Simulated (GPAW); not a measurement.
# CdTe: what the settings do to the optical spectrum, part 2 of 2

Aim: to see which settings the spectrum of CdTe depends on, and what each costs. The cell comes from an older database entry, whose edges can differ from later determinations, mostly by under a per cent.

GPAW 26.7.0; DFT, PBE, plane-wave PAW (GPAW data sets), scalar-relativistic, RPA, optical limit.

So far, electronic dielectric constant ε∞, mean over x, y and z (by symmetry where fewer were run): step 3 (dielectric function, RPA) 8.17.

The database entry behind the starting cell differs from later determinations by our own check (an axis about 1.1 % short against later determinations), so it need not match the best structure at ambient conditions.

## 7. ALDA kernel with scissors of 0.5 eV

Level of this step: DFT, PBE, plane-wave PAW (GPAW data sets), scalar-relativistic, linear-response TDDFT with the ALDA kernel, optical limit (GPAW).

df.py

```python
from gpaw.response.df import DielectricFunction

df = DielectricFunction('full.gpw', frequencies={'type': 'nonlinear', 'domega0': 0.03, 'omega2': 8},
                        ecut=70,
                        eta=0.12,
                        nbands=46,
                        eshift=0.5,
                        txt='df.txt')
for direction in ['x']:
    df.get_dielectric_function(xc='ALDA', direction=direction, filename=f'df_{direction}.csv')
```

On the command line:

```console
$ OMP_NUM_THREADS=1 python df.py
```

Numbers of over 12 decimals in the logs are rounded to 6 here.

The program printed:

```text
Using integrator: PointIntegrator
NonLinearFrequencyDescriptor(from 0.000 to 47.253 eV, 458 points)
Nonperiodic BCs:  [False False False]
Using integrator: PointIntegrator
NonLinearFrequencyDescriptor(from 0.000 to 47.253 eV, 458 points)
Nonperiodic BCs:  [False False False]

Calculating chi0 body with:
    Ground state adapter containing:
    Number of spins: 1
    Number of kpoints: 1331
    Number of irreducible kpoints: 56
    Number of completely occupied states: 9
    Number of partially occupied states: 9

    Linear response parametrization:
    q_c: [0.0, 0.0, 0.0]
[...]
Calculating chi0 optical extensions with:
    Ground state adapter containing:
    Number of spins: 1
    Number of kpoints: 1331
    Number of irreducible kpoints: 56
    Number of completely occupied states: 9
    Number of partially occupied states: 9

    Linear response parametrization:
    Number of frequency points: 458
    Planewave cutoff: 70.0
    Number of bands: 46
    Number of planewaves: 89
    Broadening (eta): 0.12
Integrating chi0 head and wings.

Symmetries of q_c:
    Direct symmetries (Uq -> q): 24
    Indirect symmetries (TUq -> q): 24
In total 48 allowed symmetries.

56 groups of equivalent kpoints. 95.792637% reduction.

Integral kind: spectral function wings
```

Run time: 20 s. Hardware: 1 thread of Arm Neoverse V1, shared host; peak memory 1 GiB.

Numbers from this step:

```
electronic dielectric constant ε∞, mean over x, y and z (by symmetry where fewer were run) : 7.560
main peak of Im epsilon, first axis                                                        : 5.074 eV
```

The Im ε has structure finer than the step of the table below, so its rows give means over 0.5 eV, whole bins alone (the curve runs from 0 to 14.0 eV). Peaks (eV: height): base run 2.66: 8.06, 3.22: 8.83, 4.61: 12.6, 5.08: 10.6, 6.33: 6.66; ALDA kernel with scissors of 0.5 eV 3.18: 8.72, 3.72: 9.67, 5.08: 13.9, 6.28: 6.85.

The runs together. Table of Im ε by photon energy; means over each step:

```
photon energy (eV)  base run  ALDA kernel with scissors of 0.5 eV
               0.5     0.360                               0.0832
               1.0      1.27                                0.416
               1.5      1.89                                 1.33
               2.0      2.49                                 2.00
               2.5      5.25                                 2.68
               3.0      6.56                                 5.74
               3.5      6.43                                 7.20
               4.0      6.90                                 6.98
               4.5      10.6                                 7.63
               5.0      9.71                                 11.7
               5.5      5.41                                 9.90
               6.0      6.09                                 5.53
               6.5      5.52                                 6.38
               7.0      3.71                                 5.52
               7.5      3.13                                 3.75
               8.0      2.32                                 3.07
               8.5      1.86                                 2.29
               9.0      1.52                                 1.84
               9.5      1.24                                 1.52
              10.0      1.26                                 1.25
              10.5     0.932                                 1.24
              11.0     0.932                                0.939
              11.5     0.901                                0.970
              12.0     0.783                                0.906
              12.5     0.650                                0.753
              13.0     0.704                                0.651
              13.5     0.703                                0.723
```

ε∞ goes from 8.17 to 7.56, at about the same cost with the bands' step included (this step alone took 20 s, against 16 s). Kernel and scissors change together here, so their effects are mixed.

## 8. ALDA kernel with scissors of 1 eV

Edit df.py of step 7 so:

```diff
@@ -6,3 +6,3 @@
                         nbands=46,
-                        eshift=0.5,
+                        eshift=1,
                         txt='df.txt')
```

On the command line:

```console
$ OMP_NUM_THREADS=1 python df.py
```

The program printed:

```text
Using integrator: PointIntegrator
NonLinearFrequencyDescriptor(from 0.000 to 47.253 eV, 458 points)
Nonperiodic BCs:  [False False False]
Using integrator: PointIntegrator
NonLinearFrequencyDescriptor(from 0.000 to 47.253 eV, 458 points)
Nonperiodic BCs:  [False False False]

Calculating chi0 body with:
    Ground state adapter containing:
    Number of spins: 1
    Number of kpoints: 1331
    Number of irreducible kpoints: 56
    Number of completely occupied states: 9
    Number of partially occupied states: 9

    Linear response parametrization:
    q_c: [0.0, 0.0, 0.0]
[...]
Calculating chi0 optical extensions with:
    Ground state adapter containing:
    Number of spins: 1
    Number of kpoints: 1331
    Number of irreducible kpoints: 56
    Number of completely occupied states: 9
    Number of partially occupied states: 9

    Linear response parametrization:
    Number of frequency points: 458
    Planewave cutoff: 70.0
    Number of bands: 46
    Number of planewaves: 89
    Broadening (eta): 0.12
Integrating chi0 head and wings.

Symmetries of q_c:
    Direct symmetries (Uq -> q): 24
    Indirect symmetries (TUq -> q): 24
In total 48 allowed symmetries.

56 groups of equivalent kpoints. 95.792637% reduction.

Integral kind: spectral function wings
```

Wall time 28 s (1 thread); peak memory 1 GiB.

Numbers from this step:

* electronic dielectric constant ε∞, mean over x, y and z (by symmetry where fewer were run): 6.847
* main peak of Im epsilon, first axis: 5.575 eV

The Im ε has structure finer than the step of the table below, so its rows give means over 0.5 eV, whole bins alone (the curve runs from 0 to 14.0 eV). Peaks (eV: height): base run 2.66: 8.06, 3.22: 8.83, 4.61: 12.6, 5.08: 10.6, 6.33: 6.66; ALDA kernel with scissors of 1 eV 3.68: 8.71, 4.24: 9.59, 5.56: 13.9, 7.32: 6.85.

The runs together. Im ε against photon energy; means over each step:

```
photon energy (eV)  base run  ALDA kernel with scissors of 1 eV
               0.5     0.360                             0.0429
               1.0      1.27                              0.110
               1.5      1.89                              0.436
               2.0      2.49                               1.34
               2.5      5.25                               2.01
               3.0      6.56                               2.69
               3.5      6.43                               5.74
               4.0      6.90                               7.21
               4.5      10.6                               6.99
               5.0      9.71                               7.65
               5.5      5.41                               11.7
               6.0      6.09                               9.92
               6.5      5.52                               5.55
               7.0      3.71                               6.39
               7.5      3.13                               5.55
               8.0      2.32                               3.76
               8.5      1.86                               3.09
               9.0      1.52                               2.30
               9.5      1.24                               1.85
              10.0      1.26                               1.54
              10.5     0.932                               1.26
              11.0     0.932                               1.25
              11.5     0.901                              0.947
              12.0     0.783                              0.977
              12.5     0.650                              0.913
              13.0     0.704                              0.758
              13.5     0.703                              0.656
```

ε∞ goes from 8.17 to 6.85, at about the same cost with the bands' step included (this step alone took 28 s, against 16 s). Kernel and scissors change together here, so their effects are mixed.

## 9. Cost and result

Times include the step that made the bands; memory is that of the last step alone.

Times are for 1 thread of Arm Neoverse V1, shared host. The runs compared:

```
no.                                  run  electronic dielectric constant ε∞, mean over x, y and z (by symmetry where fewer were run)     time  memory (GiB)
  1             dielectric function, RPA                                                                                       8.175  2.5 min           0.4
  2                     scissors of 2 eV                                                                                       5.646  2.5 min           0.4
  3                     scissors of 3 eV                                                                                       5.018  2.5 min           0.4
  4                          ALDA kernel                                                                                       8.571  2.6 min           1.0
  5  ALDA kernel with scissors of 0.5 eV                                                                                       7.560  2.6 min           1.0
  6    ALDA kernel with scissors of 1 eV                                                                                       6.847  2.7 min           1.0
```

## 10. Summary of results

| Property | Result |
| --- | --- |
| electronic dielectric constant ε∞, mean over x, y and z (by symmetry where fewer were run) (RPA) | 8.17 |

In words: ε∞ moves most in “scissors of 3 eV” (-39 %), “scissors of 2 eV” (-31 %) and “ALDA kernel with scissors of 1 eV” (-16 %). On the mesh the gap is 0.87 eV and the least direct gap 0.87 eV. Across the runs of step 9 the electronic dielectric constant ε∞, mean over x, y and z (by symmetry where fewer were run) runs from 5.02 (scissors of 3 eV) to 8.57 (ALDA kernel). In the base spectrum excitons and phonon-assisted transitions are missing; PBE gaps are as a rule too small, which pulls the onset down and ε∞ up. Spin-orbit coupling is left out although heavy atoms are present. In this version of GPAW the matrix elements of the optical limit are incomplete, which can lower ε − 1 by up to a tenth where first-row anions or d states rule, and shift it by more in d metals. In the base run the sum runs over mesh points 0.15 Å⁻¹ apart with no interpolation, so peaks are partly noise of the mesh; over so small a direct gap single mesh points weigh heavily, so ε∞, n and their changes from run to run can be far off.

[Machine, clock and banner lines and Python warnings are left out of the logs.]

[Logs are printed without paths, hosts, clocks, repeated set-up lines and the standing remarks that a program may print on its own settings, such as how far it seeks lower states.]

[Hosts, paths, dates, database ids (printed as entryN), source tags and the programs' standing remarks are cut or masked in the printed files.]
